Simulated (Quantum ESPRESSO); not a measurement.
## SiC (Moissanite 3C): gap against volume, fitted and tested on a withheld row

System: SiC (Moissanite 3C), 1 Si and 1 C in the cell, space group F-43m. From the study “SiC (Moissanite 3C): band edges against volume”.

Method: DFT PBEsol, scalar-relativistic, plane waves, GBRV ultrasoft pseudopotentials (Quantum ESPRESSO 7.5). Settings shared by all rows: cutoff 45 Ry, 8×8×8 k-mesh, Gaussian occupations, smearing width 0.001 Ry, 12 bands. A parabola through the 5 volumes nearest rest with the conduction minimum at X gives dE_g/dlnV = 0.89 eV at V/V0 = 1, and the pressures give a bulk modulus of 222 GPa there, so the gap moves by -4 meV/GPa. Semilocal functionals usually give gaps that are too small, and light masses that are too light along with them. Without spin–orbit coupling the valence top is threefold; the coupling would split off one band and change the heavy-hole masses.

Each row is one run; the cell is scaled evenly and the fractional positions agree within 0.0002.

The table, with one value held back (times on 3 MPI ranks of Intel Xeon at 2.80GHz (Skylake/Cascade Lake), shared host):

```tsv
volume (Å³/atom)	gap (eV)	time
9.0946	1.1180	7.2 s
9.4047	1.1527	6 s
9.7147	1.1849	5.7 s
9.9214	1.2054	4.6 s
10.128	1.2247	4.7 s
10.335	?	4.1 s
10.542	1.2603	4.7 s
10.748	1.2768	6.3 s
10.955	1.2926	6.3 s
```

Q: Choose a law, fit it, and give the withheld gap (volume = 10.335 Å³/atom).

**Law.** While the same band edges bound the gap, it moves smoothly with the deformation; a parabola in u = ln(V/10.128) holds the slope and its change. In symbols, E_g = c0 + c1 u + c2 u², with gap in eV.

**Fit.** Least squares on 8 rows gives c0 = 1.22454, c1 = 0.919345 and c2 = -0.663395.

```tsv
volume (Å³/atom)	u	computed	fit	computed − fit
9.0946	-0.10762	1.1180	1.11791	0.00009
9.4047	-0.074094	1.1527	1.15278	-0.00008
9.7147	-0.041664	1.1849	1.18509	-0.00019
9.9214	-0.02061	1.2054	1.20531	0.00009
10.128	0	1.2247	1.22454	0.00016
10.542	0.040063	1.2603	1.26031	-0.00001
10.748	0.059416	1.2768	1.27682	-0.00002
10.955	0.078492	1.2926	1.29261	-0.00001
```

The slope at u = 0 is 0.919 eV per unit of ln V, the volume deformation potential of the gap.

**Prediction.** At volume = 10.335 Å³/atom, u = 0.020232, so the law predicts 1.24287 eV. The computed value is 1.2430 eV, 0.00013 above the prediction (under 0.1 % of it). The row lies between fitted rows, so this is an interpolation. The miss is 1.3 times the rms residual of the fit, 0.00010.

[Launcher and loader lines and one remark on files are left out of these logs.]

[Logs are printed without paths, hosts, clocks, repeated set-up lines and the standing remarks that a program may print on its own settings, such as how far it seeks lower states.]

[Hosts, paths, dates, database ids (printed as entryN), source tags and the programs' standing remarks are cut or masked in the printed files.]
